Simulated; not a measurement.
**Charge state +2 of P_Mg in MgO (Fm-3m)**

Aim: the structure, spin and electronic states of P_Mg in MgO (Fm-3m) with charge +2. The model is a cell of 54 host atoms with 1 Mg taken out and 1 P put in.

Method: plane-wave PAW DFT, r2SCAN; relaxation and single points of a defect supercell at fixed charge in a uniform background.

**1. Starting point**

The cell holds 54 atoms: 26 Mg, 27 O and 1 P. Its edges and angles: a = 8.925 Å, b = 8.925 Å, c = 8.925 Å, α = 60.0°, β = 60.0°, γ = 60.0°. It derives from MgO (space group Fm-3m). Nearest the centre at fractional (0.667, 0.667, 0.333): P51 at 0.00 Å, O28 at 2.10 Å, O44 at 2.10 Å, O32 at 2.10 Å, O34 at 2.10 Å, O46 at 2.10 Å, O50 at 2.10 Å, Mg9 at 2.98 Å. The cell carries charge +2.

The host's dielectric constants go in as inputs: 3.24 for the electrons alone, 10.37 with the ions, from a response run on this crystal (DFPT, PBEsol) at that run's own cell.

The cell's shortest repeat is 8.9 Å.

Spin is on, and the cell's moment is fixed at 1 μB.

**2. Relaxation, r2SCAN**

Each atom starts 0.05 Å or so off its site in a random direction: a symmetric start keeps its symmetry, and would miss off-centre moves and Jahn–Teller distortions. Forces are taken at one point at (¼, ¼, ¼). The cell holds 2 electrons fewer than the neutral one, with a uniform background that keeps it neutral on the whole. The electron count is odd, so at least one spin is unpaired; this run locks the moment at 1 μB.

File qp2_M1.relax/input.yaml:

```yaml
crystal:
  lattice:
    - [0.0, 6.31124291, 6.31124291]
    - [6.31124291, 0.0, 6.31124291]
    - [6.31124291, 6.31124291, 0.0]
  atoms:
    - { symbol: Mg, position: [0.0, 0.0, 0.0] }
    - { symbol: O, position: [0.16666667, 0.16666667, 0.16666667] }
    - { symbol: Mg, position: [0.0, 0.0, 0.33333333] }
    - { symbol: O, position: [0.16666667, 0.16666667, 0.5] }
    - { symbol: Mg, position: [0.0, 0.0, 0.66666667] }
    - { symbol: O, position: [0.16666667, 0.16666667, 0.83333333] }
    - { symbol: Mg, position: [0.0, 0.33333333, 0.0] }
    - { symbol: O, position: [0.16666667, 0.5, 0.16666667] }
    - { symbol: Mg, position: [0.0, 0.33333333, 0.33333333] }
    - { symbol: O, position: [0.16666667, 0.5, 0.5] }
    - { symbol: Mg, position: [0.0, 0.33333333, 0.66666667] }
    - { symbol: O, position: [0.16666667, 0.5, 0.83333333] }
    - { symbol: Mg, position: [0.0, 0.66666667, 0.0] }
    - { symbol: O, position: [0.16666667, 0.83333333, 0.16666667] }
    - { symbol: Mg, position: [0.0, 0.66666667, 0.33333333] }
    - { symbol: O, position: [0.16666667, 0.83333333, 0.5] }
    - { symbol: Mg, position: [0.0, 0.66666667, 0.66666667] }
    - { symbol: O, position: [0.16666667, 0.83333333, 0.83333333] }
    - { symbol: Mg, position: [0.33333333, 0.0, 0.0] }
    - { symbol: O, position: [0.5, 0.16666667, 0.16666667] }
    - { symbol: Mg, position: [0.33333333, 0.0, 0.33333333] }
    - { symbol: O, position: [0.5, 0.16666667, 0.5] }
    - { symbol: Mg, position: [0.33333333, 0.0, 0.66666667] }
    - { symbol: O, position: [0.5, 0.16666667, 0.83333333] }
    - { symbol: Mg, position: [0.33333333, 0.33333333, 0.0] }
    - { symbol: O, position: [0.5, 0.5, 0.16666667] }
    - { symbol: Mg, position: [0.33333333, 0.33333333, 0.33333333] }
    - { symbol: O, position: [0.5, 0.5, 0.5] }
    - { symbol: Mg, position: [0.33333333, 0.33333333, 0.66666667] }
    - { symbol: O, position: [0.5, 0.5, 0.83333333] }
    - { symbol: Mg, position: [0.33333333, 0.66666667, 0.0] }
    - { symbol: O, position: [0.5, 0.83333333, 0.16666667] }
    - { symbol: Mg, position: [0.33333333, 0.66666667, 0.33333333] }
    - { symbol: O, position: [0.5, 0.83333333, 0.5] }
    - { symbol: Mg, position: [0.33333333, 0.66666667, 0.66666667] }
    - { symbol: O, position: [0.5, 0.83333333, 0.83333333] }
    - { symbol: Mg, position: [0.66666667, 0.0, 0.0] }
    - { symbol: O, position: [0.83333333, 0.16666667, 0.16666667] }
    - { symbol: Mg, position: [0.66666667, 0.0, 0.33333333] }
    - { symbol: O, position: [0.83333333, 0.16666667, 0.5] }
    - { symbol: Mg, position: [0.66666667, 0.0, 0.66666667] }
    - { symbol: O, position: [0.83333333, 0.16666667, 0.83333333] }
    - { symbol: Mg, position: [0.66666667, 0.33333333, 0.0] }
    - { symbol: O, position: [0.83333333, 0.5, 0.16666667] }
    - { symbol: Mg, position: [0.66666667, 0.33333333, 0.33333333] }
    - { symbol: O, position: [0.83333333, 0.5, 0.5] }
    - { symbol: Mg, position: [0.66666667, 0.33333333, 0.66666667] }
    - { symbol: O, position: [0.83333333, 0.5, 0.83333333] }
    - { symbol: Mg, position: [0.66666667, 0.66666667, 0.0] }
    - { symbol: O, position: [0.83333333, 0.83333333, 0.16666667] }
    - { symbol: P, position: [0.66666667, 0.66666667, 0.33333333] }
    - { symbol: O, position: [0.83333333, 0.83333333, 0.5] }
    - { symbol: Mg, position: [0.66666667, 0.66666667, 0.66666667] }
    - { symbol: O, position: [0.83333333, 0.83333333, 0.83333333] }
  host:
    repeats: [3, 3, 3]
    atoms:
      - { symbol: Mg, position: [0.0, 0.0, 0.0] }
      - { symbol: O, position: [0.5, 0.5, 0.5] }
total_charge: 2
basis:
  ecutwfc: 500
  xc_grid: 2
hamiltonian:
  xc: r2scan
  pseudopotentials: { kind: paw, paw: { folder: soft_1 } }
kpoints:
  mp_grid: { grid: [1, 1, 1], shift: [0.25, 0.25, 0.25] }
magnetization:
  spin_polarized: true
  initial_magnetization: 1
  spin_locking: { lock_magnetization: hard }
scf:
  occupations: { method: fixed }
  max_iter: 80
output:
  forces: true
  charged_corrections:
    epsilon: 3.24
    static_epsilon: 10.37
    defect_position: [0.666667, 0.666667, 0.333333]
relax:
  f_tol: 0.02
  max_steps: 80
  random_displacement: { amplitude: 0.05, seed: 3998 }
checkpoint:
  write: "../qp2_M1.relax.run"
  compress: false
  write_wavefunctions: true
  write_every: 100000
```

Command:

```console
> dft run input.yaml --threads 4 --pin off --max-ram 7536MiB --backend cpu --events-out ev --progress --plain --runs-dir out
```

Numbers of over 12 decimals in the logs are rounded to 6 here.

What it wrote:

```text
[... repeated set-up lines and file paths are left out, and long positions are rounded to six places ...]
Warning: This run holds its total moment fixed (magnetization.spin_locking.lock_magnetization: hard) and mixes its density by anderson or broyden (scf.mixing.algorithm, typed or taken by auto). [...]
Engine: dft, aarch64-unknown-linux-gnu
Pseudopotentials: kind: paw
Pseudopotential: Mg, paw, valence charge 10, recommended cutoff 500 eV (meta_gga), soft_1/Mg.paw
Pseudopotential: O, paw, valence charge 6, recommended cutoff 500 eV (meta_gga), soft_1/O.paw
Pseudopotential: P, paw, valence charge 5, recommended cutoff 500 eV (meta_gga), soft_1/P.paw
Functional definition: r2SCAN
  parameter k0 = 0.174
  parameter k1 = 0.065
  parameter a1 = 4.9479
  exchange = r2scan_x(k0 = k0, k1 = k1, a1 = a1)
  correlation = r2scan_c
Crystal: 54 atoms, lattice volume = 502.776 Å³
Basis set: ecut = 500 eV, 12675 PW (Γ), exchange–correlation on 144×144×144 points (8 copies of the dense FFT grid, shifted against one another)
Bands: 267, of which v1, the nominal top of the filled ones, is band 213 counted from 1 (212 counted from 0)
Symmetry: 1 space group operations
k-points: 1
Non-local potential: Mg, projectors of the file, l = 0: 3, l = 1: 2, l = 2: 1
Non-local potential: O, projectors of the file, l = 0: 2, l = 1: 2, l = 2: 1
Non-local potential: P, projectors of the file, l = 0: 2, l = 1: 2, l = 2: 1
PAW form: soft (Blöchl's): semilocal exchange-correlation on the pseudo side does not see the compensation charge
PAW frozen core: Mg, regenerated for the run's functional (the file was generated under x = pbe(κ = 0.804, μ = 0.219515), c = pbe(β = 0.066725))
PAW frozen core: O, regenerated for the run's functional (the file was generated under x = pbe(κ = 0.804, μ = 0.219515), c = pbe(β = 0.066725))
PAW frozen core: P, regenerated for the run's functional (the file was generated under x = pbe(κ = 0.804, μ = 0.219515), c = pbe(β = 0.066725))
PAW one-centre angular grid: Mg, 302 points (default); XC on 224 Gauss nodes
PAW one-centre angular grid: O, 302 points (default); XC on 160 Gauss nodes
PAW one-centre angular grid: P, 302 points (default); XC on 160 Gauss nodes
Initial density: superposition of atomic densities (chi_scale 0.1, normalization cell, long waves kept (reshape's long-wave potential 0.30 eV rms))
Starting moments: Σ|m| = 1 μB on 54 of 54 sites
Initial wavefunctions: pseudopotential atomic-orbital guess
Functional: x = r2scan, c = r2scan; τ floored in thin density (d = 2e-4 eV/Å³)
SCF iter   1: F=—  HF=-66296.645534 eV  |F-HF|=—  |Δ(HF+E_count)|=         —  Δρ=5.11e-2 (↑4.53e-2 ↓5.11e-2)  dr2=4.75e1  dr2_τ=5.40e-1  dr2_m=1.03e-1  M=1.000 μB ∫|m|=1.014 μB  β_m=1.20  ethr=3.10e-3  ⟨swp⟩=6.0  Hψ=1529  notcnv=0  defer=104
preconditioner: auto → Resta (q_TF=auto, 2.653 Å⁻¹)  ε∞=3.0  [insulator: Δε(μ)=1.782 eV  Ē_g=17.048 eV  n_scr=168 (ndim 8)  ℏωp=24.4 eV  f_vac=0.000  ε∞_Penn≈3.0]
spin=Collinear: Resta preconditioning applied to the charge; magnetization (m = ρ↑ − ρ↓) channel mixes plain (no charge-response kernel on spin).
SCF iter   2: F=—  HF=-66296.141937 eV  |F-HF|=—  |Δ(HF+E_count)|=   5.04e-1  Δρ=3.30e-2 (↑3.30e-2 ↓3.24e-2)  dr2=2.05e1  dr2_τ=9.40e-2  dr2_m=4.33e-3  M=1.000 μB ∫|m|=1.121 μB  β_m=1.20  ethr=3.10e-3  ⟨swp⟩=3.0  Hψ=962  notcnv=0  defer=101  κ⁻¹=1.0e0(r=1)
SCF iter   3: F=—  HF=-66296.850078 eV  |F-HF|=—  |Δ(HF+E_count)|=   7.08e-1  Δρ=1.21e-2 (↑1.10e-2 ↓1.21e-2)  dr2=1.78e0  dr2_τ=3.11e-2  dr2_m=7.39e-3  M=1.000 μB ∫|m|=1.165 μB  β_m=1.20  ethr=3.10e-3  ⟨swp⟩=3.0  Hψ=957  notcnv=0  defer=103  κ⁻¹=4.2e-2(r=2)
SCF iter   4: F=—  HF=-66297.768899 eV  |F-HF|=—  |Δ(HF+E_count)|=   9.19e-1  Δρ=6.67e-3 (↑6.67e-3 ↓6.52e-3)  dr2=6.27e-1  dr2_τ=9.58e-3  dr2_m=8.93e-4  M=1.000 μB ∫|m|=1.142 μB  β_m=1.20  ethr=4.20e-4  ⟨swp⟩=2.5  Hψ=658  notcnv=0  defer=105  κ⁻¹=7.3e-3(r=3)
SCF iter   5: F=—  HF=-66298.066868 eV  |F-HF|=—  |Δ(HF+E_count)|=   2.98e-1  Δρ=1.99e-3 (↑1.99e-3 ↓1.72e-3)  dr2=5.34e-2  dr2_τ=5.73e-4  dr2_m=1.90e-3  M=1.000 μB ∫|m|=1.143 μB  β_m=1.20  ethr=1.48e-4  ⟨swp⟩=2.5  Hψ=764  notcnv=0  defer=105  κ⁻¹=1.6e-3(r=4)
SCF iter   6: F=—  HF=-66298.081096 eV  |F-HF|=—  |Δ(HF+E_count)|=   1.42e-2  Δρ=1.19e-3 (↑9.45e-4 ↓1.19e-3)  dr2=1.20e-2  dr2_τ=2.12e-4  dr2_m=2.09e-4  M=1.000 μB ∫|m|=1.146 μB  β_m=1.20  ethr=1.26e-5  ⟨swp⟩=3.0  Hψ=653  notcnv=0  defer=105  κ⁻¹=6.4e-4(r=5)
SCF iter   7: F=—  HF=-66298.087523 eV  |F-HF|=—  |Δ(HF+E_count)|=   6.43e-3  Δρ=5.94e-4 (↑5.94e-4 ↓5.16e-4)  dr2=2.55e-3  dr2_τ=6.57e-5  dr2_m=2.84e-5  M=1.000 μB ∫|m|=1.145 μB  β_m=1.20  ethr=2.83e-6  ⟨swp⟩=2.0  Hψ=649  notcnv=0  defer=105  κ⁻¹=7.1e-5(r=6)
SCF iter   8: F=—  HF=-66298.091495 eV  |F-HF|=—  |Δ(HF+E_count)|=   3.97e-3  Δρ=2.63e-4 (↑2.52e-4 ↓2.63e-4)  dr2=6.44e-4  dr2_τ=1.94e-5  dr2_m=1.92e-6  M=1.000 μB ∫|m|=1.144 μB  β_m=1.20  ethr=6.01e-7  ⟨swp⟩=2.0  Hψ=623  notcnv=0  defer=105  κ⁻¹=1.3e-5(r=7)
SCF iter   9: F=—  HF=-66298.092364 eV  |F-HF|=—  |Δ(HF+E_count)|=   8.69e-4  Δρ=5.44e-5 (↑5.36e-5 ↓5.44e-5)  dr2=3.72e-5  dr2_τ=9.19e-7  dr2_m=5.76e-7  M=1.000 μB ∫|m|=1.144 μB  β_m=1.20  ethr=1.52e-7  ⟨swp⟩=2.0  Hψ=860  notcnv=0  defer=105  κ⁻¹=1.6e-6(r=8)
SCF iter  10: F=—  HF=-66298.092385 eV  |F-HF|=—  |Δ(HF+E_count)|=   2.17e-5  Δρ=2.83e-5 (↑2.75e-5 ↓2.83e-5)  dr2=6.89e-6  dr2_τ=2.36e-7  dr2_m=5.92e-8  M=1.000 μB ∫|m|=1.144 μB  β_m=1.20  ethr=2.35e-9  ⟨swp⟩=4.0  Hψ=1578  notcnv=0  κ⁻¹=4.0e-7(r=8)
SCF iter  11: F=-66298.092395 eV  HF=-66298.092392 eV  |F-HF|=3.18e-6  |Δ(HF+E_count)|=   6.85e-6  Δρ=1.76e-5 (↑1.73e-5 ↓1.76e-5)  dr2=2.39e-6  dr2_τ=8.19e-8  dr2_m=1.52e-8  M=1.000 μB ∫|m|=1.144 μB  ethr=1.62e-9  ⟨swp⟩=3.0  Hψ=1140  notcnv=0
SCF 1 converged in 11 iterations: F = -66298.092395 eV  dr2 = 2.39e-6
  greatest PAW one-centre occupation: 1.000 electrons in one spin orbital (limit 2), on the Mg atom at site 40 (counted from 0), in its partial waves of l = 0
relax step   1: F+E_penalty+E_count = -66298.09239544 eV  Δ(F+E_penalty+E_count) = +0.000e0 eV  max|allowed force component| = 2.580e0 eV/Å  Δτ_max = 0.0000 Å  (11 SCF iters, dr2 threshold 1.00e-5 eV, accepted)
[... the SCF cycles and remarks between the steps are left out from here to the last step ...]
relax step   2: F+E_penalty+E_count = -66299.80956097 eV  Δ(F+E_penalty+E_count) = -1.717e0 eV  max|allowed force component| = 1.647e0 eV/Å  Δτ_max = 0.0822 Å  (7 SCF iters, dr2 threshold 1.00e-4 eV, accepted)
relax step   3: F+E_penalty+E_count = -66300.51133546 eV  Δ(F+E_penalty+E_count) = -7.018e-1 eV  max|allowed force component| = 3.393e-1 eV/Å  Δτ_max = 0.1279 Å  (7 SCF iters, dr2 threshold 1.00e-4 eV, accepted)
relax step   4: F+E_penalty+E_count = -66300.58491163 eV  Δ(F+E_penalty+E_count) = -7.358e-2 eV  max|allowed force component| = 5.140e-1 eV/Å  Δτ_max = 0.0261 Å  (8 SCF iters, dr2 threshold 7.20e-6 eV, accepted)
relax step   5: F+E_penalty+E_count = -66300.72248725 eV  Δ(F+E_penalty+E_count) = -1.376e-1 eV  max|allowed force component| = 8.736e-1 eV/Å  Δτ_max = 0.0934 Å  (8 SCF iters, dr2 threshold 1.65e-5 eV, accepted)
relax step   6: F+E_penalty+E_count = -66300.72787679 eV  Δ(F+E_penalty+E_count) = -5.390e-3 eV  max|allowed force component| = 2.402e0 eV/Å  Δτ_max = 0.1964 Å  (8 SCF iters, dr2 threshold 1.00e-4 eV, accepted)
relax step   7: F+E_penalty+E_count = -66301.06994985 eV  Δ(F+E_penalty+E_count) = -3.421e-1 eV  max|allowed force component| = 4.496e-1 eV/Å  Δτ_max = 0.2000 Å  (9 SCF iters, dr2 threshold 1.00e-4 eV, accepted)
relax step   8: F+E_penalty+E_count = -66301.09608799 eV  Δ(F+E_penalty+E_count) = -2.614e-2 eV  max|allowed force component| = 1.013e-1 eV/Å  Δτ_max = 0.0407 Å  (7 SCF iters, dr2 threshold 1.26e-5 eV, accepted)
relax step   9: F+E_penalty+E_count = -66301.09981879 eV  Δ(F+E_penalty+E_count) = -3.731e-3 eV  max|allowed force component| = 1.515e-2 eV/Å  Δτ_max = 0.0093 Å  (8 SCF iters, dr2 threshold 6.41e-7 eV, accepted)
iter 1 solved again at ethr=1.16e-11 eV; its pass at ethr=3.10e-3 eV (dr2=4.93e-8 eV) is discarded
SCF iter   1: F=—  HF=-66301.099819 eV  |F-HF|=—  |Δ(HF+E_count)|=         —  Δρ=2.16e-6 (↑1.98e-6 ↓2.16e-6)  dr2=4.94e-8  dr2_τ=1.43e-9  dr2_m=2.25e-9  M=1.000 μB ∫|m|=1.118 μB  β_m=1.20  ethr=1.16e-11  ⟨swp⟩=1.0  Hψ=1290  notcnv=0  defer=104
SCF iter   2: F=-66301.099819 eV  HF=-66301.099819 eV  |F-HF|=2.72e-8  |Δ(HF+E_count)|=   3.11e-8  Δρ=1.43e-6 (↑1.40e-6 ↓1.43e-6)  dr2=2.51e-8  dr2_τ=5.87e-10  dr2_m=1.74e-10  M=1.000 μB ∫|m|=1.118 μB  ethr=1.16e-11  ⟨swp⟩=2.0  Hψ=1583  notcnv=0
SCF 10 converged in 2 iterations: F = -66301.099819 eV  dr2 = 2.51e-8
relax step  10: F+E_penalty+E_count = -66301.09981880 eV  Δ(F+E_penalty+E_count) = -8.964e-9 eV  max|allowed force component| = 1.517e-2 eV/Å  Δτ_max = 0.0000 Å  (2 SCF iters, accepted)
NSCF: frozen V_eff on 1 k-points
the band table was solved once a step of the walk had ended and its energy, with any forces and stress, was formed, with the checks that follow a solve (2304 applications of the Hamiltonian). They found nothing against the state; [...]
iter 1 solved again at ethr=5.89e-12 eV; its pass at ethr=3.10e-3 eV (dr2=2.50e-8 eV) is discarded
SCF iter   1: F=—  HF=-66301.099819 eV  |F-HF|=—  |Δ(HF+E_count)|=         —  Δρ=1.42e-6 (↑1.40e-6 ↓1.42e-6)  dr2=2.51e-8  dr2_τ=5.87e-10  dr2_m=1.74e-10  M=1.000 μB ∫|m|=1.118 μB  β_m=1.20  ethr=5.89e-12  ⟨swp⟩=1.0  Hψ=1490  notcnv=0
SCF iter   2: F=-66301.099819 eV  HF=-66301.099819 eV  |F-HF|=1.59e-8  |Δ(HF+E_count)|=   1.40e-8  Δρ=1.04e-6 (↑1.03e-6 ↓1.04e-6)  dr2=1.39e-8  dr2_τ=3.19e-10  dr2_m=1.03e-11  M=1.000 μB ∫|m|=1.118 μB  ethr=5.89e-12  ⟨swp⟩=3.0  Hψ=972  notcnv=0
SCF 11 converged in 2 iterations: F = -66301.099819 eV  dr2 = 1.39e-8
NSCF: frozen V_eff on 1 k-points
the band table was solved once a step of the walk had ended and its energy, with any forces and stress, was formed, with the checks that follow a solve (1590 applications of the Hamiltonian). They found nothing against the state; [...]
SCF converged after 2 iterations
Stability not checked: this state was not tested for a lower state beside it, because the mixer in use, unlike msr1, does not test its closes by its own steps (another_mixer; see scf.mixing.algorithm and scf.lower_state_search)
Magnetization: 1.0000 μB (213.0000 up, 212.0000 down)
Absolute magnetization: 1.1207 μB (∫|ρ↑−ρ↓|, with the PAW one-centre terms)
Spin contamination: 0.0037 ħ² per cell (⟨S²⟩ above its minimum at these occupations)
Per-site moments (μB) at R_I (Å): [(0.000731838, 0.835130), (8.27533683300999e-5, 0.832660), (-2.0798085431511833e-5, 0.867788), [... 51 left out ...]
Free energy (F): -66301.099819 eV
Harris-Foulkes:  -66301.099819 eV  (|F-HF|=1.59e-8)
Internal energy: -66301.099819 eV  (E = F + TS)
E sigma→0 (E₀):  -66301.099819 eV
Fermi energy:    9.707967 (↑ 9.707967, ↓ 7.762070) eV
--- Per-component energies (eV) ---
  E_band       = -8098.457071
  E_kinetic    = 6581.189534
  E_local      = -44747.357591  (includes V_loc(G=0)·N_el)
  E_nonlocal   = 6491.445966
  E_hartree    = 14954.856805
  E_xc         = -2689.298257
  E_vxc        = -3842.799555  (∫ρ·V_xc dr)
  E_paw        = -12930.174784  (= ΣΔE_a)
  E_vpaw       = -2735.777930  (= ΣTr[D̂ρ^β])
  E_aug_tail   = 0.007436  (compensation charges beyond the density's cutoff)
  E_vtau       = 245.121834  (kinetic-family band-sum trace: ∫τ·v_τ [+ j·A + Jᵃ·Aᵃ] dr)
  E_ewald      = -33960.134265
  E_core_change = -1.634662  (= ΣΔE_core)
  E_smearing   = -0.000000  (= −TS)
  E_closure    = -0.000000  (closes the sum)
  E_deformation_potential = 36.678275  (in the stress; not in F)
  Σ components = -66301.099819   (vs F -66301.099819, Δ=0.00e0)
--- Forces (eV/Å), atoms counted from 1 ---
  atom   1  Mg    -0.00166733    -0.00181067    -0.00009197
  atom   2  O     -0.00310651    -0.00072336     0.00049058
  [... 25 atoms left out ...]
  atom  28  O     -0.00225976     0.00076717     0.00373679
  [... 3 atoms left out ...]
  atom  32  O     -0.00527311     0.01537606    -0.00171719
  [... 1 atom left out ...]
  atom  34  O     -0.00740415     0.00443574    -0.00991418
  atom  35  Mg    -0.00120005     0.00060552    -0.00001268
  [... 8 atoms left out ...]
  atom  44  O      0.00282033     0.00238662    -0.00191803
  [... 1 atom left out ...]
  atom  46  O     -0.00143681    -0.00868728     0.00188657
  atom  47  Mg    -0.00116957     0.00040226     0.00095481
  [... 2 atoms left out ...]
  atom  50  O     -0.01201259     0.00081692    -0.00641655
  atom  51  P      0.01163415    -0.00614782     0.00723006
  [... 1 atom left out ...]
  atom  53  Mg    -0.00095883    -0.00210442    -0.00044554
  [... 1 atom left out ...]
  max |Σ_I F_I| component: 3.18e-2 eV/Å
--- Charged-cell corrections in eV (Makov–Payne, q = +2.000 e, ε = 10.370) ---
  F (periodic)     = -66301.099819  (uncorrected; the corrections below are reported, never added to it)
  E_corr1          = +1.008752  (monopole, q²α_M/2εL)
  F Makov-Payne    = -66300.091067  (F + E_corr1; no measured alignment; for a localised charge, not one spread in a band: unchecked)
  no potential alignment in this run, which stands beside a crystal: run the host's input off dft write-host-input, and read the two finished runs by dft place-levels (neither reads a slab, a wire or a sheet, whose cell leaves a vacuum)
--- Band table (eV) ---
  k-point 0 ↑: bands = ["-67.3708", "-67.3662", "-67.3646", "-67.2685", [... 259 left out ...] "21.2000", "21.2527", "21.2603", "21.3660"]
  k-point 0 ↓: bands = ["-67.3701", "-67.3656", "-67.3639", "-67.2684", [... 259 left out ...] "21.2222", "21.2892", "21.3126", "21.3808"]
--- Relaxed structure (10 steps of the walk, 10 accepted, 0 SCFs on fresh bases) ---
  F+E_penalty+E_count = -66301.09981880 eV   max|allowed force component| = 1.517e-2 eV/Å
  atoms:
    - { symbol: Mg, position: [0.007364, 0.007095, -0.007663] }
    - { symbol: O, position: [0.170477, 0.163119, 0.164325] }
    [... 25 atoms left out ...]
    - { symbol: O, position: [0.494915, 0.499249, 0.502224] }
    [... 3 atoms left out ...]
    - { symbol: O, position: [0.524600, 0.813635, 0.189827] }
    [... 1 atom left out ...]
    - { symbol: O, position: [0.524448, 0.813292, 0.471007] }
    - { symbol: Mg, position: [0.329797, 0.659852, 0.670245] }
    [... 8 atoms left out ...]
    - { symbol: O, position: [0.836988, 0.499302, 0.160130] }
    [... 1 atom left out ...]
    - { symbol: O, position: [0.837433, 0.499136, 0.502671] }
    - { symbol: Mg, position: [0.667481, 0.337451, 0.661503] }
    [... 2 atoms left out ...]
    - { symbol: O, position: [0.805814, 0.813286, 0.189691] }
    - { symbol: P, position: [0.655668, 0.701286, 0.320843] }
    [... 1 atom left out ...]
    - { symbol: Mg, position: [0.673922, 0.659755, 0.670328] }
    [... 1 atom left out ...]
```

Wall time 3.2 min (4 threads of Arm Neoverse V2, shared host); peak memory 2.4 GiB.

The steps of the relaxation:

```csv
step,energy less that of the first step (eV),largest force component (eV/Å)
1,0.0000,2.5798
2,-1.7172,1.6472
3,-2.4189,0.3393
4,-2.4925,0.5140
5,-2.6301,0.8736
6,-2.6355,2.4021
7,-2.9776,0.4496
8,-3.0037,0.1013
9,-3.0074,0.0151
10,-3.0074,0.0152
```

The atoms that moved most (Å, from the sites as typed, ahead of the random displacement, the mean shift of all atoms taken out):

```csv
atom,dx,dy,dz,length
O50,0.026,-0.029,-0.303,0.305
O34,-0.303,-0.029,0.025,0.305
O32,0.029,0.301,0.029,0.304
P51,0.147,-0.149,0.147,0.255
Mg39,0.080,0.002,0.080,0.113
Mg37,-0.001,-0.080,0.080,0.113
Mg21,0.080,-0.079,-0.001,0.113
Mg23,0.089,-0.002,0.004,0.089
```

The largest force component ends at 0.0152 eV/Å, within the tolerance of 0.02 eV/Å. The energy fell by 3.01 eV, counted from the randomly displaced start.

Neighbours of P51 at the end:

```csv
atom,distance (Å)
O32,1.662
O50,1.663
O34,1.663
O44,2.296
O28,2.297
O46,2.302
Mg21,2.883
Mg37,2.883
Mg39,2.885
```

Among the atoms that came to bonding distance: O32–P51 1.66 Å (from 2.10); O34–P51 1.66 Å (from 2.10); O50–P51 1.66 Å (from 2.10).

(Continued in part 2 of 2.)

[Logs are printed without paths, hosts, clocks, repeated set-up lines and the standing remarks that a program may print on its own settings, such as how far it seeks lower states.]

[Hosts, paths, dates, database ids (printed as entryN), source tags and the programs' standing remarks are cut or masked in the printed files.]

[A defect's name tells the site on which it was built; relaxed atoms can leave that site.]

[For some hosts the program warned that the k-mesh of the response run may be too coarse for force constants and the static dielectric constant; such warnings are not shown here.]
